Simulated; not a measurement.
# Mg_Ga (+1) in a 54-atom cell of GaN (F-43m), part 2 of 2

How does the lattice of GaN (F-43m) respond to Mg_Ga at charge +1, and which states lie at the filling edge? The model is a cell of 54 host atoms with 1 Ga taken out and 1 Mg put in.

Plane-wave PAW DFT, r2SCAN; relaxation and single points of a defect supercell at fixed charge in a uniform background.

So far: The structure; Geometry, r2SCAN.

### Step 3. Single point

Level of this step: plane-wave PAW DFT, r2SCAN; single point of a charged defect supercell on the structure relaxed with r2SCAN; PAW set soft_1.

This run also reports how far each state near the gap is spread.

Input file qp1.point/input.yaml:

```yaml
crystal:
  checkpoint: "../qp1.relax_smeared.run"
  host: checkpoint
total_charge: 1
basis:
  ecutwfc: 500
  xc_grid: 2
hamiltonian:
  xc: r2scan
  pseudopotentials: { kind: paw, paw: { folder: soft_1 } }
kpoints:
  mp_grid: { grid: [2, 2, 2], shift: [0.5, 0.5, 0.5] }
scf:
  occupations: { method: fermi_dirac, width: 0.01 }
  max_iter: 80
output:
  forces: true
  eigenvalues: true
  charged_corrections:
    epsilon: 6.0
    static_epsilon: 10.56
    defect_position: [0.333333, 0.666667, 0.666667]
  eigenstates: { localisation: true }
  populations: true
  band_densities: [{ bands: [v1, v1] }, { bands: [c1, c1] }]
  write_density: true
  write_potential: true
  volumetric_format: npy
checkpoint:
  read: "../qp1.relax_smeared.run"
  write: "../qp1.point.run"
  compress: false
  write_wavefunctions: false
  write_every: 100000
```

On the command line:

```sh
$ dft run input.yaml --threads 4 --pin off --max-ram 15073MiB --backend cpu --events-out ev --progress --plain --runs-dir out
```

Numbers of over 12 decimals in the logs are rounded to 6 here.

What it wrote:

```text
[...]
crystal.checkpoint: the structure is that of <dir>, a `relax` run, at its step 4: its result, under r2scan at a charge of 1 e; 54 atoms read, 0 with a starting moment; crystal.structure_sha256 for this input is
[...]
Crystal: 54 atoms, lattice volume = 614.353 Å³
Basis set: ecut = 500 eV, 15593 PW (Γ), exchange–correlation on 144×144×144 points (8 copies of the dense FFT grid, shifted against one another)
Bands: 295, of which v1, the nominal top of the filled ones, is band 241 counted from 1 (240 counted from 0)
Symmetry: 1 space group operations
[...]
k-points: 4 of 8 (time reversal used)
[...]
Stability of the state it starts from, as read at its close in the unpolarized treatment: not read negative (Ritz values of 1 − χ₀K, real part plus size of imaginary part, from 1.1 to 1.2, by its mixing steps under no symmetry)
[...]
SCF iter   1: F=—  HF=-110906.129501 eV  |F-HF|=—  |Δ(HF+E_count)|=         —  Δρ=1.19e-6  dr2=1.06e-8  dr2_τ=8.82e-10  ethr=6.94e-12  ⟨swp⟩=3.0  Hψ=2915  notcnv=0
[...]
SCF iter   2: F=-110906.129501 eV  HF=-110906.129501 eV  |F-HF|=2.30e-9  |Δ(HF+E_count)|=   3.26e-9  Δρ=9.32e-7  dr2=6.82e-9  dr2_τ=6.11e-10  ethr=2.20e-12  ⟨swp⟩=6.0  Hψ=5942  notcnv=0
SCF 1 converged in 2 iterations: F = -110906.129501 eV  dr2 = 6.82e-9
[...]
SCF converged after 2 iterations
Free energy (F): -110906.129501 eV
[...]
Internal energy: -110906.119916 eV  (E = F + TS)
E sigma→0 (E₀):  -110906.124708 eV
Entropy (-TS):   -0.009586 eV (-0.178 meV/atom)
Fermi energy:    9.094096 eV
[...]
--- Forces (eV/Å), atoms counted from 1 ---
  atom   1  Ga    -0.00346613     0.00306628    -0.00099188
  atom   2  N     -0.00257583    -0.00264932     0.00325995
  [... 15 atoms left out ...]
  atom  18  N      0.00011544    -0.00681145    -0.00758904
  [... 2 atoms left out ...]
  atom  21  Ga     0.00474276     0.00258667    -0.00305536
  [... 8 atoms left out ...]
  atom  30  N     -0.00305017     0.00013885    -0.00900612
  [... 2 atoms left out ...]
  atom  33  Ga    -0.00025699     0.00600611     0.00005491
  atom  34  N      0.00348609    -0.00248556    -0.00665821
  atom  35  Mg    -0.00559355     0.01781349     0.01623352
  atom  36  N     -0.00431678    -0.01158667    -0.01160284
  [... 10 atoms left out ...]
  atom  47  Ga     0.00283588     0.00270597     0.00848989
  [... 3 atoms left out ...]
  atom  51  Ga    -0.00422747     0.00911257     0.00228268
  [... 1 atom left out ...]
  atom  53  Ga    -0.00333581     0.00482097     0.00106017
  [... 1 atom left out ...]
  max |Σ_I F_I| component: 9.32e-3 eV/Å
--- Charged-cell corrections in eV (Makov–Payne, q = +1.000 e, ε = 6.000 of the electrons, 10.560 with the ions) ---
[...]
E_corr1          = +0.407697  (monopole, q²α_M/2εL)
  F Makov-Payne    = n/a  (the rows are of the electrons' constant alone; dft place-levels tells what screens the charge)
[...]
--- Band table (eV) ---
[...]
[... further k-points left out ...]
--- Löwdin populations: 54 sites ---
  site symbol       q [e]
     0     Ga     12.1493
     1      N      5.7802
  [... 15 atoms left out ...]
    17      N      5.9290
  [... 2 atoms left out ...]
    20     Ga     12.1709
  [... 8 atoms left out ...]
    29      N      5.9283
  [... 2 atoms left out ...]
    32     Ga     12.1708
    33      N      5.9282
    34     Mg      8.3725
    35      N      5.9631
  [... 10 atoms left out ...]
    46     Ga     12.1707
  [... 3 atoms left out ...]
    50     Ga     12.1707
  [... 1 atom left out ...]
    52     Ga     12.1711
  [... 1 atom left out ...]
  spilling = 0.001753 (of n_electrons = 482.000000)
--- Band densities, each state counted as filled ---
  window                                       electrons  max residual (eV)  cut levels
  bands: [v1, v1]                               2.000000             1.9e-5           1
  bands: [c1, c1]                               2.000000             1.9e-5           1
```

The job ended after 57 s (4 threads of Arm Neoverse V1, shared host; peak memory 4.2 GiB; 3.7 min of CPU time).

From eigenstates.tsv, first k-point; energies on the run's zero. The participation number counts the atoms that a state is spread over, of 54; bands count from 0.

```tsv
spin	band	energy (eV)	occupation	participation	largest share on	share
both	234	8.523	2.00	31.3	N18	0.05
both	235	8.627	2.00	26.7	N28	0.06
both	236	8.627	2.00	26.7	N16	0.08
both	237	8.730	2.00	7.2	N36	0.33
both	238	8.842	2.00	23.0	N18	0.12
both	239	8.842	2.00	23.0	N30	0.13
both	240	9.249	0.00	30.4	N18	0.08
both	241	9.250	0.00	30.4	N30	0.08
both	242	12.213	0.00	52.8	N2	0.02
both	243	13.960	0.00	52.8	Ga37	0.03
both	244	14.040	0.00	50.0	Ga11	0.03
```

Löwdin populations of the atoms near the centre, and their excess over far atoms of the same element, which can also hold differences between inequivalent host sites (the log counts sites from 0):

```tsv
atom	distance from the centre (Å)	electrons	excess
Mg35	0.02	8.373	-
N36	2.01	5.963	0.187
N34	2.03	5.928	0.152
N30	2.04	5.928	0.152
N18	2.05	5.929	0.152
Ga51	3.16	12.171	0.022
Ga53	3.17	12.171	0.023
Ga47	3.17	12.171	0.023
```

Valence density in the ac plane at fractional y = 0.667, through the centre, with atoms of Ga and Mg within 0.45 Å of it. It is the smooth field of the valence electrons, not physical close to the nuclei.

Ten steps, logarithmic in the rise over the least value, from '0' (0 e/Å³) to '9' (35 e/Å³), each cell a mean:
```
973100026973100026873100026
342100001342100001332100001
111100000111100000111100000
122100000112210000122110000
122210000122221000122221000
122221011012222122122321122
522211146521121257522221247
962110058961011159962111159
873100016872000026873100026
332100000331000001332100001
111100000010000000111100000
122110000111100000122110000
122221000122211000122221000
122321122112221122122321122
522221247522222247522221247
962111159962111159962111159
873100026973100026873100026
332100001342100001332100001
111100000111100000111100000
122110000122110000122110000
122221000122221000122221000
122321122122321122122321122
522221246522221247522221247
962111159962111159962111159
```
Columns run along a (9.5 Å), rows up along c (9.5 Å). Atoms in or near the plane, at fractional coordinates: Ga at (0.00, 0.00), Ga at (0.00, 0.33), Ga at (0.00, 0.67), Ga at (0.33, 0.00), Ga at (0.33, 0.33), Mg at (0.33, 0.67), Ga at (0.66, 0.00), Ga at (0.66, 0.33), Ga at (0.66, 0.67).

Electrostatic potential energy in the ac plane at fractional y = 0.667, through the centre, with atoms of Ga and Mg within 0.45 Å of it. With pseudopotentials it is smooth inside the atoms' cores, unlike the true potential.

Ten even steps from '0' (-5 eV) to '9' (50 eV), each cell a mean:
```
982122216982122216972122216
331123221331123221231123221
111223332111223322111223332
222233333322233223222223233
221122222221122212220122212
121122100122112111121012111
511222100012222147511222147
961232100001232149961222149
972123200000223216972122216
231123221000223221231123221
111223332212223322111223322
222233223322233223222233223
220122212221122212220122212
121012111121012111121012111
511222147511222147511222147
961222149961222149961222149
972122216982123216972122216
231123221231123221231123221
111223322111223332111223322
222233223222223223222223223
220122222220122212220122212
121012111121012111121012111
511222147511222147511222147
961222149961222149961222149
```
Columns run along a (9.5 Å; values clipped at the 3rd and 97th percentile), rows up along c (9.5 Å). Atoms in or near the plane, at fractional coordinates: Ga at (0.00, 0.00), Ga at (0.00, 0.33), Ga at (0.00, 0.67), Ga at (0.33, 0.00), Ga at (0.33, 0.33), Mg at (0.33, 0.67), Ga at (0.66, 0.00), Ga at (0.66, 0.33), Ga at (0.66, 0.67).

From the caveats of place-levels on the r2SCAN run of this state at a 2×2×2 shifted mesh, each cut to its opening words:

- charge +1: it parts from the run at its places by a charge that spreads by about 2.9 Å along one vector (1.3 Å or more is wide), by its potential at epsilon 6, taken for [...]
- charge +1: a band-filling correction moves a carrier to the host's band edge, which changes its energy by -0.201 eV

### Step 4. Outcome

```yaml
charge: +1
total_moment: none, the run has no spin polarisation
energy_gained_in_the_first_finished_relaxation_of_this_state_as_set_up: 1.36 eV, from the randomly displaced start
largest_displacement_from_the_ideal_sites: 0.09 Å
neighbours_of_mg35: N 2.01, N 2.04, N 2.04, N 2.04, Ga 3.17, Ga 3.17, Ga 3.18, Ga 3.18, Ga 3.18, Ga 3.18, Ga 3.18, Ga 3.18, Ga 3.18, Ga 3.18 Å
move_of_mg35_off_its_site: 0.00 Å
states_at_the_filling_edge: filled in part
```

What this shows: At charge +1 the cell relaxes by 1.36 eV from its start (a figure that depends in part on that start) in its first finished relaxation; after the last one (r2SCAN) atoms stand up to 0.09 Å from the ideal sites. place-levels (r2SCAN) holds charge +1 at 0 μB (lowest) and 2 μB (0.07 eV over the lowest), and puts (+1/0) at 0.00 eV (with band filling) above the valence top, with a gap of 2.17 eV. The energy fell by 1.360 eV from the randomly displaced start; against the sites as typed, N18 ends farthest off, by 0.09 Å, once the mean shift is taken out. Against a neutral run at the same places, place-levels reads the difference in charge as wide (2.94 Å where it is widest against the cell, wide from 1.35 Å); the carrier so read can be that of either run. Under r2SCAN at a 2×2×2 shifted mesh, some levels at the filling edge are filled in part, under a smearing of 0.01 eV. Under r2SCAN at a 2×2×2 shifted mesh, the place-levels run that reads this state adds a band-filling term of -0.20 eV, which it does where it finds carriers beyond a band edge of the host. Fixed occupations did not converge here, and a width of 0.01 eV did. Limits: r2SCAN makes the gap too small and tends to spread out bound carriers.

[Logs are printed without paths, hosts, clocks, repeated set-up lines and the standing remarks that a program may print on its own settings, such as how far it seeks lower states.]

[Hosts, paths, dates, database ids (printed as entryN), source tags and the programs' standing remarks are cut or masked in the printed files.]

[A defect's name tells the site on which it was built; relaxed atoms can leave that site.]

[For some hosts the program warned that the k-mesh of the response run may be too coarse for force constants and the static dielectric constant; such warnings are not shown here.]
